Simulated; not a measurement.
**ZnO (P6_3mc): I_O, q = −1**

Aim: the structure, spin and electronic states of I_O in ZnO (P6_3mc) with charge −1. The model is a cell of 72 host atoms with 1 O taken out and 1 I put in.

Calculated with an electronic-structure code; plane-wave PAW DFT, r2SCAN; relaxation and single points of a defect supercell at fixed charge in a uniform background.

**1. Starting point**

The cell holds 72 atoms: 36 Zn, 35 O and 1 I. Its edges and angles: a = 9.705 Å, b = 9.705 Å, c = 10.424 Å, α = 90.0°, β = 90.0°, γ = 120.0°. It derives from ZnO (space group P6_3mc). Nearest the centre at fractional (0.556, 0.444, 0.440): I35 at 0.00 Å, Zn30 at 1.97 Å, Zn62 at 1.97 Å, Zn38 at 1.97 Å, Zn33 at 1.98 Å, O32 at 3.21 Å, O28 at 3.21 Å, O64 at 3.21 Å. The cell carries charge −1.

Known beforehand: the electronic dielectric constant, (5.30, 5.30, 5.34), and the static one, (10.07, 10.07, 10.93), from a response run on this crystal (DFPT, PBEsol) at that run's own cell.

The cell's shortest repeat is 9.7 Å.

Spin is on, and the cell's moment is fixed at 2 μB.

**2. Relaxing the atoms, r2SCAN**

Random displacements of about 0.05 Å break the site symmetry at the start, so that the relaxation can reach a distorted minimum if there is one. Forces are taken at one point at (¼, ¼, ¼). The cell holds 1 electron more than the neutral one, with a uniform background that keeps it neutral on the whole. The moment is locked at 2 μB to get this spin state; other moments, where tried, are runs of their own.

qm1_M2.relax/input.yaml reads:

```yaml
crystal:
  lattice:
    - [9.70468648, 0.0, 0.0]
    - [-4.85234324, 8.40450503, 0.0]
    - [0.0, 0.0, 10.424417]
  atoms:
    - { symbol: Zn, position: [0.22222222, 0.11111111, 0.25020876] }
    - { symbol: Zn, position: [0.11111111, 0.22222222, 0.00020876] }
    - { symbol: O, position: [0.22222222, 0.11111111, 0.43994624] }
    - { symbol: O, position: [0.11111111, 0.22222222, 0.18994624] }
    - { symbol: Zn, position: [0.22222222, 0.11111111, 0.75020876] }
    - { symbol: Zn, position: [0.11111111, 0.22222222, 0.50020876] }
    - { symbol: O, position: [0.22222222, 0.11111111, 0.93994624] }
    - { symbol: O, position: [0.11111111, 0.22222222, 0.68994624] }
    - { symbol: Zn, position: [0.22222222, 0.44444444, 0.25020876] }
    - { symbol: Zn, position: [0.11111111, 0.55555556, 0.00020876] }
    - { symbol: O, position: [0.22222222, 0.44444444, 0.43994624] }
    - { symbol: O, position: [0.11111111, 0.55555556, 0.18994624] }
    - { symbol: Zn, position: [0.22222222, 0.44444444, 0.75020876] }
    - { symbol: Zn, position: [0.11111111, 0.55555556, 0.50020876] }
    - { symbol: O, position: [0.22222222, 0.44444444, 0.93994624] }
    - { symbol: O, position: [0.11111111, 0.55555556, 0.68994624] }
    - { symbol: Zn, position: [0.22222222, 0.77777778, 0.25020876] }
    - { symbol: Zn, position: [0.11111111, 0.88888889, 0.00020876] }
    - { symbol: O, position: [0.22222222, 0.77777778, 0.43994624] }
    - { symbol: O, position: [0.11111111, 0.88888889, 0.18994624] }
    - { symbol: Zn, position: [0.22222222, 0.77777778, 0.75020876] }
    - { symbol: Zn, position: [0.11111111, 0.88888889, 0.50020876] }
    - { symbol: O, position: [0.22222222, 0.77777778, 0.93994624] }
    - { symbol: O, position: [0.11111111, 0.88888889, 0.68994624] }
    - { symbol: Zn, position: [0.55555556, 0.11111111, 0.25020876] }
    - { symbol: Zn, position: [0.44444444, 0.22222222, 0.00020876] }
    - { symbol: O, position: [0.55555556, 0.11111111, 0.43994624] }
    - { symbol: O, position: [0.44444444, 0.22222222, 0.18994624] }
    - { symbol: Zn, position: [0.55555556, 0.11111111, 0.75020876] }
    - { symbol: Zn, position: [0.44444444, 0.22222222, 0.50020876] }
    - { symbol: O, position: [0.55555556, 0.11111111, 0.93994624] }
    - { symbol: O, position: [0.44444444, 0.22222222, 0.68994624] }
    - { symbol: Zn, position: [0.55555556, 0.44444444, 0.25020876] }
    - { symbol: Zn, position: [0.44444444, 0.55555556, 0.00020876] }
    - { symbol: I, position: [0.55555556, 0.44444444, 0.43994624] }
    - { symbol: O, position: [0.44444444, 0.55555556, 0.18994624] }
    - { symbol: Zn, position: [0.55555556, 0.44444444, 0.75020876] }
    - { symbol: Zn, position: [0.44444444, 0.55555556, 0.50020876] }
    - { symbol: O, position: [0.55555556, 0.44444444, 0.93994624] }
    - { symbol: O, position: [0.44444444, 0.55555556, 0.68994624] }
    - { symbol: Zn, position: [0.55555556, 0.77777778, 0.25020876] }
    - { symbol: Zn, position: [0.44444444, 0.88888889, 0.00020876] }
    - { symbol: O, position: [0.55555556, 0.77777778, 0.43994624] }
    - { symbol: O, position: [0.44444444, 0.88888889, 0.18994624] }
    - { symbol: Zn, position: [0.55555556, 0.77777778, 0.75020876] }
    - { symbol: Zn, position: [0.44444444, 0.88888889, 0.50020876] }
    - { symbol: O, position: [0.55555556, 0.77777778, 0.93994624] }
    - { symbol: O, position: [0.44444444, 0.88888889, 0.68994624] }
    - { symbol: Zn, position: [0.88888889, 0.11111111, 0.25020876] }
    - { symbol: Zn, position: [0.77777778, 0.22222222, 0.00020876] }
    - { symbol: O, position: [0.88888889, 0.11111111, 0.43994624] }
    - { symbol: O, position: [0.77777778, 0.22222222, 0.18994624] }
    - { symbol: Zn, position: [0.88888889, 0.11111111, 0.75020876] }
    - { symbol: Zn, position: [0.77777778, 0.22222222, 0.50020876] }
    - { symbol: O, position: [0.88888889, 0.11111111, 0.93994624] }
    - { symbol: O, position: [0.77777778, 0.22222222, 0.68994624] }
    - { symbol: Zn, position: [0.88888889, 0.44444444, 0.25020876] }
    - { symbol: Zn, position: [0.77777778, 0.55555556, 0.00020876] }
    - { symbol: O, position: [0.88888889, 0.44444444, 0.43994624] }
    - { symbol: O, position: [0.77777778, 0.55555556, 0.18994624] }
    - { symbol: Zn, position: [0.88888889, 0.44444444, 0.75020876] }
    - { symbol: Zn, position: [0.77777778, 0.55555556, 0.50020876] }
    - { symbol: O, position: [0.88888889, 0.44444444, 0.93994624] }
    - { symbol: O, position: [0.77777778, 0.55555556, 0.68994624] }
    - { symbol: Zn, position: [0.88888889, 0.77777778, 0.25020876] }
    - { symbol: Zn, position: [0.77777778, 0.88888889, 0.00020876] }
    - { symbol: O, position: [0.88888889, 0.77777778, 0.43994624] }
    - { symbol: O, position: [0.77777778, 0.88888889, 0.18994624] }
    - { symbol: Zn, position: [0.88888889, 0.77777778, 0.75020876] }
    - { symbol: Zn, position: [0.77777778, 0.88888889, 0.50020876] }
    - { symbol: O, position: [0.88888889, 0.77777778, 0.93994624] }
    - { symbol: O, position: [0.77777778, 0.88888889, 0.68994624] }
  host:
    repeats: [3, 3, 2]
    atoms:
      - { symbol: Zn, position: [0.66666667, 0.33333333, 0.50041752] }
      - { symbol: Zn, position: [0.33333333, 0.66666667, 0.00041752] }
      - { symbol: O, position: [0.66666667, 0.33333333, 0.87989248] }
      - { symbol: O, position: [0.33333333, 0.66666667, 0.37989248] }
total_charge: -1
basis:
  ecutwfc: 500
  xc_grid: 2
hamiltonian:
  xc: r2scan
  pseudopotentials: { kind: paw, paw: { folder: soft_1 } }
kpoints:
  mp_grid: { grid: [1, 1, 1], shift: [0.25, 0.25, 0.25] }
magnetization:
  spin_polarized: true
  initial_magnetization: 2
  spin_locking: { lock_magnetization: hard }
scf:
  occupations: { method: fixed }
  max_iter: 60
output:
  forces: true
  charged_corrections:
    epsilon: [5.3, 5.3, 5.34]
    static_epsilon: [10.07, 10.07, 10.93]
    defect_position: [0.555556, 0.444444, 0.439946]
relax:
  f_tol: 0.02
  max_steps: 80
  random_displacement: { amplitude: 0.05, seed: 6763 }
checkpoint:
  write: "../qm1_M2.relax.run"
  compress: false
  write_wavefunctions: true
  write_every: 100000
```

Started as:

```bash
dft run input.yaml --threads 8 --pin off --max-ram 15073MiB --backend cpu --events-out ev --progress --plain --runs-dir out
```

Numbers of over 12 decimals in the logs are rounded to 6 here.

What it wrote:

```text
[... repeated set-up lines and file paths are left out, and long positions are rounded to six places ...]
Warning: This run holds its total moment fixed (magnetization.spin_locking.lock_magnetization: hard) and mixes its density by anderson or broyden (scf.mixing.algorithm, typed or taken by auto). [...]
Engine: dft, aarch64-unknown-linux-gnu
Pseudopotentials: kind: paw
Pseudopotential: Zn, paw, valence charge 12, recommended cutoff 500 eV (meta_gga), soft_1/Zn.paw
Pseudopotential: O, paw, valence charge 6, recommended cutoff 500 eV (meta_gga), soft_1/O.paw
Pseudopotential: I, paw, valence charge 17, recommended cutoff 500 eV (meta_gga), soft_1/I.paw
Functional definition: r2SCAN
  parameter k0 = 0.174
  parameter k1 = 0.065
  parameter a1 = 4.9479
  exchange = r2scan_x(k0 = k0, k1 = k1, a1 = a1)
  correlation = r2scan_c
Crystal: 72 atoms, lattice volume = 850.248 Å³
Basis set: ecut = 500 eV, 21561 PW (Γ), exchange–correlation on 144×144×160 points (8 copies of the dense FFT grid, shifted against one another)
Bands: 403, of which v1, the nominal top of the filled ones, is band 330 counted from 1 (329 counted from 0)
Symmetry: 1 space group operations
k-points: 1
Non-local potential: Zn, projectors of the file, l = 0: 2, l = 1: 2, l = 2: 3, l = 3: 1
Non-local potential: O, projectors of the file, l = 0: 2, l = 1: 2, l = 2: 1
Non-local potential: I, projectors of the file, l = 0: 2, l = 1: 2, l = 2: 2, l = 3: 1
PAW form: soft (Blöchl's): semilocal exchange-correlation on the pseudo side does not see the compensation charge
PAW frozen core: Zn, regenerated for the run's functional (the file was generated under x = pbe(κ = 0.804, μ = 0.219515), c = pbe(β = 0.066725))
PAW frozen core: O, regenerated for the run's functional (the file was generated under x = pbe(κ = 0.804, μ = 0.219515), c = pbe(β = 0.066725))
PAW frozen core: I, regenerated for the run's functional (the file was generated under x = pbe(κ = 0.804, μ = 0.219515), c = pbe(β = 0.066725))
PAW one-centre angular grid: Zn, 590 points (default); XC on 160 Gauss nodes
PAW one-centre angular grid: O, 302 points (default); XC on 160 Gauss nodes
PAW one-centre angular grid: I, 590 points (default); XC on 160 Gauss nodes
Initial density: superposition of atomic densities (chi_scale 0.1, normalization cell, long waves kept (reshape's long-wave potential 0.34 eV rms))
Starting moments: Σ|m| = 2 μB on 72 of 72 sites
Initial wavefunctions: pseudopotential atomic-orbital guess
Functional: x = r2scan, c = r2scan; τ floored in thin density (d = 2e-4 eV/Å³)
SCF iter   1: F=—  HF=-147165.807124 eV  |F-HF|=—  |Δ(HF+E_count)|=         —  Δρ=5.95e-2 (↑5.46e-2 ↓5.95e-2)  dr2=5.76e1  dr2_τ=4.06e-1  dr2_m=5.76e-2  M=2.000 μB ∫|m|=2.000 μB  β_m=1.20  ethr=3.10e-3  ⟨swp⟩=6.0  Hψ=3386  notcnv=0  defer=138
preconditioner: auto → Resta (q_TF=auto, 2.616 Å⁻¹)  ε∞=5.7  [insulator: Δε(μ)=0.212 eV  Ē_g=14.914 eV  n_scr=242 (ndim 8)  ℏωp=32.5 eV  f_vac=0.000  ε∞_Penn≈5.7]
spin=Collinear: Resta preconditioning applied to the charge; magnetization (m = ρ↑ − ρ↓) channel mixes plain (no charge-response kernel on spin).
SCF iter   2: F=—  HF=-147154.417413 eV  |F-HF|=—  |Δ(HF+E_count)|=    1.14e1  Δρ=3.04e-2 (↑3.04e-2 ↓3.00e-2)  dr2=1.83e1  dr2_τ=8.10e-2  dr2_m=9.24e-4  M=2.000 μB ∫|m|=2.040 μB  β_m=1.20  ethr=3.10e-3  ⟨swp⟩=3.0  Hψ=1467  notcnv=0  defer=140  κ⁻¹=1.0e0(r=1)
SCF iter   3: F=—  HF=-147152.780691 eV  |F-HF|=—  |Δ(HF+E_count)|=    1.64e0  Δρ=8.82e-3 (↑8.55e-3 ↓8.82e-3)  dr2=2.37e0  dr2_τ=1.43e-2  dr2_m=4.11e-3  M=2.000 μB ∫|m|=2.116 μB  β_m=1.20  ethr=2.77e-3  ⟨swp⟩=3.0  Hψ=1245  notcnv=0  defer=141  κ⁻¹=2.0e-2(r=2)
SCF iter   4: F=—  HF=-147152.451197 eV  |F-HF|=—  |Δ(HF+E_count)|=   3.29e-1  Δρ=4.46e-3 (↑3.99e-3 ↓4.46e-3)  dr2=4.14e-1  dr2_τ=5.74e-3  dr2_m=6.74e-3  M=2.000 μB ∫|m|=2.092 μB  β_m=1.20  ethr=3.59e-4  ⟨swp⟩=3.0  Hψ=1367  notcnv=0  defer=142  κ⁻¹=1.0e-2(r=3)
SCF iter   5: F=—  HF=-147152.702698 eV  |F-HF|=—  |Δ(HF+E_count)|=   2.52e-1  Δρ=3.56e-3 (↑3.56e-3 ↓3.28e-3)  dr2=1.72e-1  dr2_τ=1.33e-3  dr2_m=2.69e-4  M=2.000 μB ∫|m|=2.095 μB  β_m=1.20  ethr=6.27e-5  ⟨swp⟩=3.0  Hψ=1260  notcnv=0  defer=142  κ⁻¹=1.2e-3(r=4)
SCF iter   6: F=—  HF=-147152.815209 eV  |F-HF|=—  |Δ(HF+E_count)|=   1.13e-1  Δρ=1.24e-3 (↑9.45e-4 ↓1.24e-3)  dr2=2.29e-2  dr2_τ=1.64e-4  dr2_m=3.44e-4  M=2.000 μB ∫|m|=2.097 μB  β_m=1.20  ethr=2.61e-5  ⟨swp⟩=3.0  Hψ=1257  notcnv=0  defer=142  κ⁻¹=4.6e-4(r=5)
SCF iter   7: F=—  HF=-147152.792047 eV  |F-HF|=—  |Δ(HF+E_count)|=   2.32e-2  Δρ=4.73e-4 (↑4.73e-4 ↓4.67e-4)  dr2=4.17e-3  dr2_τ=3.57e-5  dr2_m=3.90e-6  M=2.000 μB ∫|m|=2.092 μB  β_m=1.20  ethr=3.48e-6  ⟨swp⟩=3.0  Hψ=1366  notcnv=0  defer=142  κ⁻¹=2.8e-5(r=6)
SCF iter   8: F=—  HF=-147152.793550 eV  |F-HF|=—  |Δ(HF+E_count)|=   1.50e-3  Δρ=3.88e-4 (↑3.88e-4 ↓3.76e-4)  dr2=1.38e-3  dr2_τ=9.72e-6  dr2_m=2.23e-6  M=2.000 μB ∫|m|=2.090 μB  β_m=1.20  ethr=6.32e-7  ⟨swp⟩=3.0  Hψ=1439  notcnv=0  defer=142  κ⁻¹=8.9e-6(r=7)
SCF iter   9: F=—  HF=-147152.800931 eV  |F-HF|=—  |Δ(HF+E_count)|=   7.38e-3  Δρ=2.45e-4 (↑2.44e-4 ↓2.45e-4)  dr2=1.02e-3  dr2_τ=3.59e-6  dr2_m=6.23e-7  M=2.000 μB ∫|m|=2.090 μB  β_m=1.20  ethr=2.09e-7  ⟨swp⟩=3.0  Hψ=1474  notcnv=0  defer=142  κ⁻¹=1.7e-6(r=8)
[...]
relax step  12: F+E_penalty+E_count = -147163.91529421 eV  Δ(F+E_penalty+E_count) = -5.336e-4 eV  max|allowed force component| = 5.620e-3 eV/Å  Δτ_max = 0.0141 Å  (10 SCF iters, accepted)
NSCF: frozen V_eff on 1 k-points
the band table was solved once a step of the walk had ended and its energy, with any forces and stress, was formed, with the checks that follow a solve (3111 applications of the Hamiltonian). They found nothing against the state; [...]
iter 1 solved again at ethr=1.43e-12 eV; its pass at ethr=3.10e-3 eV (dr2=9.44e-9 eV) is discarded
SCF iter   1: F=—  HF=-147163.915294 eV  |F-HF|=—  |Δ(HF+E_count)|=         —  Δρ=6.69e-7 (↑6.39e-7 ↓6.69e-7)  dr2=9.38e-9  dr2_τ=7.74e-11  dr2_m=1.94e-10  M=2.000 μB ∫|m|=2.097 μB  β_m=1.20  ethr=1.43e-12  ⟨swp⟩=2.0  Hψ=2888  notcnv=0
SCF iter   2: F=-147163.915294 eV  HF=-147163.915294 eV  |F-HF|=5.82e-10  |Δ(HF+E_count)|=   1.02e-9  Δρ=4.79e-7 (↑4.69e-7 ↓4.79e-7)  dr2=6.03e-9  dr2_τ=3.35e-11  dr2_m=1.48e-11  M=2.000 μB ∫|m|=2.097 μB  ethr=1.42e-12  ⟨swp⟩=2.0  Hψ=1474  notcnv=0
SCF 13 converged in 2 iterations: F = -147163.915294 eV  dr2 = 6.03e-9
NSCF: frozen V_eff on 1 k-points
the band table was solved once a step of the walk had ended and its energy, with any forces and stress, was formed, with the checks that follow a solve (2300 applications of the Hamiltonian). They found nothing against the state; [...]
SCF converged after 2 iterations
Stability not checked: this state was not tested for a lower state beside it, because the mixer in use, unlike msr1, does not test its closes by its own steps (another_mixer; see scf.mixing.algorithm and scf.lower_state_search)
Magnetization: 2.0000 μB (331.0000 up, 329.0000 down)
Absolute magnetization: 2.1299 μB (∫|ρ↑−ρ↓|, with the PAW one-centre terms)
Spin contamination: 0.0014 ħ² per cell (⟨S²⟩ above its minimum at these occupations)
Per-site moments (μB) at R_I (Å): [(0.00251412, 0.808288), (0.00181962, 0.807896), (0.027475, 0.803261), [... 69 left out ...]
Free energy (F): -147163.915294 eV
Harris-Foulkes:  -147163.915294 eV  (|F-HF|=5.82e-10)
Internal energy: -147163.915294 eV  (E = F + TS)
E sigma→0 (E₀):  -147163.915294 eV
Fermi energy:    10.318348 (↑ 10.631741, ↓ 7.184637) eV
--- Per-component energies (eV) ---
  E_band       = 747.673005
  E_kinetic    = 11377.178394
  E_local      = -80868.660308  (includes V_loc(G=0)·N_el)
  E_nonlocal   = 31875.287384
  E_hartree    = 30666.481216
  E_xc         = -5097.183154
  E_vxc        = -5533.191649  (∫ρ·V_xc dr)
  E_paw        = -79645.917417  (= ΣΔE_a)
  E_vpaw       = -17760.211593  (= ΣTr[D̂ρ^β])
  E_aug_tail   = 0.010525  (compensation charges beyond the density's cutoff)
  E_vtau       = 324.297038  (kinetic-family band-sum trace: ∫τ·v_τ [+ j·A + Jᵃ·Aᵃ] dr)
  E_ewald      = -55463.492878
  E_core_change = -7.619056  (= ΣΔE_core)
  E_smearing   = -0.000000  (= −TS)
  E_closure    = 0.000000  (closes the sum)
  E_deformation_potential = -14.554298  (in the stress; not in F)
  Σ components = -147163.915294   (vs F -147163.915294, Δ=0.00e0)
--- Forces (eV/Å), atoms counted from 1 ---
  atom   1  Zn    -0.00088149    -0.00039902     0.00065603
  atom   2  Zn     0.00024440     0.00018581     0.00051411
  [... 25 atoms left out ...]
  atom  28  O      0.00005455     0.00054202    -0.00276368
  [... 1 atom left out ...]
  atom  30  Zn    -0.00228980    -0.00561856     0.00466588
  [... 1 atom left out ...]
  atom  32  O      0.00068477     0.00213011     0.00164010
  atom  33  Zn    -0.00088168     0.00097437     0.00101362
  [... 1 atom left out ...]
  atom  35  I     -0.00248670     0.00343145    -0.00032635
  [... 2 atoms left out ...]
  atom  38  Zn     0.00150640     0.00045181    -0.00279497
  [... 1 atom left out ...]
  atom  40  O      0.00051014    -0.00081700     0.00125432
  [... 19 atoms left out ...]
  atom  60  O     -0.00108609    -0.00018314    -0.00171102
  [... 1 atom left out ...]
  atom  62  Zn    -0.00162031     0.00321786     0.00063264
  [... 1 atom left out ...]
  atom  64  O      0.00113135    -0.00082632    -0.00101818
  [... 8 atoms left out ...]
  max |Σ_I F_I| component: 4.31e-3 eV/Å
--- Charged-cell corrections in eV (Makov–Payne, q = -1.000 e, ε = [10.070, 10.070, 10.930]) ---
  F (periodic)     = -147163.915294  (uncorrected; the corrections below are reported, never added to it)
  E_corr1          = +0.209311  (monopole, q²α_M/2ε̄L, of the cell on which ε is isotropic)
  F Makov-Payne    = -147163.705983  (F + E_corr1; no measured alignment; for a localised charge, not one spread in a band: unchecked)
  no potential alignment in this run, which stands beside a crystal: run the host's input off dft write-host-input, and read the two finished runs by dft place-levels (neither reads a slab, a wire or a sheet, whose cell leaves a vacuum)
--- Band table (eV) ---
  k-point 0 ↑: bands = ["-37.9653", "-37.9632", "-37.9616", "-37.9520", [... 395 left out ...] "18.0470", "18.1063", "18.1832", "18.2144"]
  k-point 0 ↓: bands = ["-37.9606", "-37.9587", "-37.9560", "-37.9466", [... 395 left out ...] "18.1045", "18.1668", "18.2397", "18.2723"]
--- Relaxed structure (12 steps of the walk, 10 accepted, 0 SCFs on fresh bases) ---
  F+E_penalty+E_count = -147163.91529421 eV   max|allowed force component| = 5.620e-3 eV/Å
  atoms:
    - { symbol: Zn, position: [0.224587, 0.111178, 0.249004] }
    - { symbol: Zn, position: [0.108627, 0.221693, 0.005091] }
    [... 25 atoms left out ...]
    - { symbol: O, position: [0.439196, 0.213350, 0.175706] }
    [... 1 atom left out ...]
    - { symbol: Zn, position: [0.413632, 0.158902, 0.523879] }
    [... 1 atom left out ...]
    - { symbol: O, position: [0.441363, 0.219325, 0.704503] }
    - { symbol: Zn, position: [0.555993, 0.444310, 0.178694] }
    [... 1 atom left out ...]
    - { symbol: I, position: [0.555170, 0.443368, 0.431044] }
    [... 2 atoms left out ...]
    - { symbol: Zn, position: [0.415375, 0.585837, 0.523664] }
    [... 1 atom left out ...]
    - { symbol: O, position: [0.442017, 0.558652, 0.704197] }
    [... 19 atoms left out ...]
    - { symbol: O, position: [0.786878, 0.560866, 0.176449] }
    [... 1 atom left out ...]
    - { symbol: Zn, position: [0.839237, 0.586136, 0.522830] }
    [... 1 atom left out ...]
    - { symbol: O, position: [0.781591, 0.559373, 0.703720] }
    [... 8 atoms left out ...]
```

Wall time 8.3 min (8 threads of Arm Neoverse V2, shared host); peak memory 5.3 GiB; 64 min of CPU time.

Step by step:

| step | energy less that of the first step (eV) | largest force component (eV/Å) |
| --- | --- | --- |
| 1 | 0.0000 | 17.4856 |
| 2 | -6.3655 | 6.3638 |
| 3 | -9.8764 | 2.9133 |
| 4 | -10.9802 | 0.5906 |
| 5 | -11.0737 | 0.3252 |
| 6 | -11.0720 | 0.3799 |
| 7 | -11.1064 | 0.0795 |
| 8 | -11.1072 | 0.1213 |
| 9 | -11.1137 | 0.0425 |
| 10 | -11.1146 | 0.0207 |
| 11 | -11.1133 | 0.0485 |
| 12 | -11.1152 | 0.0056 |

Relaxation steps 6, 11 were tried and not accepted.

The atoms that moved most (Å, from the sites as typed, ahead of the random displacement, the mean shift of all atoms taken out):

| atom | dx | dy | dz | length |
| --- | --- | --- | --- | --- |
| Zn33 | 0.006 | -0.003 | -0.744 | 0.744 |
| Zn30 | 0.009 | -0.534 | 0.249 | 0.589 |
| Zn62 | 0.449 | 0.256 | 0.238 | 0.569 |
| Zn38 | -0.428 | 0.253 | 0.246 | 0.555 |
| Zn26 | 0.002 | -0.088 | -0.156 | 0.180 |
| Zn58 | 0.081 | 0.043 | -0.146 | 0.172 |
| O28 | -0.007 | -0.076 | -0.147 | 0.165 |
| O60 | 0.064 | 0.043 | -0.139 | 0.159 |

The largest force component ends at 0.0056 eV/Å, within the tolerance of 0.02 eV/Å. The energy fell by 11.12 eV, counted from the randomly displaced start.

Neighbours of I35 at the end:

| atom | distance (Å) |
| --- | --- |
| Zn38 | 2.561 |
| Zn62 | 2.572 |
| Zn30 | 2.579 |
| Zn33 | 2.631 |
| O36 | 3.275 |
| O27 | 3.281 |
| O3 | 3.286 |
| O59 | 3.286 |
| O28 | 3.290 |
| O60 | 3.292 |
| O11 | 3.295 |
| O67 | 3.305 |
| O43 | 3.308 |

[end of part 1 of 2]

[Logs are printed without paths, hosts, clocks, repeated set-up lines and the standing remarks that a program may print on its own settings, such as how far it seeks lower states.]

[Hosts, paths, dates, database ids (printed as entryN), source tags and the programs' standing remarks are cut or masked in the printed files.]

[A defect's name tells the site on which it was built; relaxed atoms can leave that site.]

[For some hosts the program warned that the k-mesh of the response run may be too coarse for force constants and the static dielectric constant; such warnings are not shown here.]
